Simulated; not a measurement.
Below: the magnon branches of MnO (Manganosite), space group Fm-3m.

Level of theory: PBEsol with U = 5.6 eV on Mn d; plane-wave spin-polarised DFT, collinear, default PAW files, exchange couplings from one run's states. Settings: cutoff 420 eV, 10×10×5 k-mesh, Fermi-Dirac occupations, smearing width 0.05 eV, search for lower states off, 10×10×5 mesh for the sums, bands up to c31, PAW set soft 2, starting moments 4.2 -4.2 0 0 μB. The program's warnings: symmetry narrowed by occupation matrices. Functional: PBEsol with U = 5.6 eV on Mn d. The state is antiferromagnetic and need not be the lowest. Couplings at constrained moments. The cell is a database entry; whether it is the phase that this substance takes at low temperature was not checked, so the results belong to this structure alone. The program's own search for lower states was off in the run that this rests on.

Adiabatic magnons with no anisotropy gap and no damping. Magnon branches along the path, in meV:

| point | branch 1 | branch 2 |
| --- | --- | --- |
| Γ | 0.0 | 0.0 |
| 0.45 of the way | 12.5 | 12.5 |
| T | 19.1 | 19.1 |
| 0.55 of the way | 9.1 | 9.1 |
| H2 | 1.8 | 1.8 |
| 0.55 of the way | 1.7 | 1.7 |
| H0 | 1.8 | 1.8 |
| 0.45 of the way | 2.3 | 2.3 |
| L | 3.8 | 3.8 |
| 0.45 of the way | 3.1 | 3.1 |
| Γ | 0.0 | 0.0 |
| 0.45 of the way | 2.5 | 2.5 |
| S0 | 1.7 | 1.7 |

The magnon branches as a text plot (rows in meV; labels by their first letter):

```
   18.7 |     ***
   17.9 |        *
   17.1 |    *
   16.3 |
   15.5 |         *
   14.7 |   *
   13.9 |          *
   13.1 |
   12.3 |
   11.5 |           *
   10.7 |  *
    9.9 |
    9.1 |            **
    8.3 | *
    7.5 |
    6.8 |              *
    6.0 |
    5.2 |               *
    4.4 |
    3.6 |                *           *******
    2.8 |*                *         *       *****        ****
    2.0 |                  *********             *    ***    ****
    1.2 |                                         *  *
    0.4 |                                          **
         Γ     T           H   H       L           Γ            S
```

Question: Describe the result.

On this path the spectrum ends at 19.1 meV (at T). No branch goes negative on this path. Without anisotropy a common turn of all spins costs nothing, so the lowest branch starts at zero at Γ. It rises linearly in q, as in an antiferromagnet.

Measured cost: 2 min on 4 threads of Arm Neoverse V1, shared host (SCF, exchange couplings and bands, from a saved state, PBEsol+U, spin-polarised, MnO, 4 atoms, k-mesh 10×10×5, cutoff 420 eV). The earlier runs whose files it reads are not counted.

[Logs and program files are shortened in this print: banners, set-up blocks, solver, clock and traceback lines can be left out without a mark of their own.]

[Logs are printed without paths, hosts, clocks, repeated set-up lines and the standing remarks that a program may print on its own settings, such as how far it seeks lower states.]

[Hosts, paths, dates, database ids (printed as entryN), source tags and the programs' standing remarks are cut or masked in the printed files.]

[Where a cell is said to come from a database of computed structures, the database is the Materials Project.]
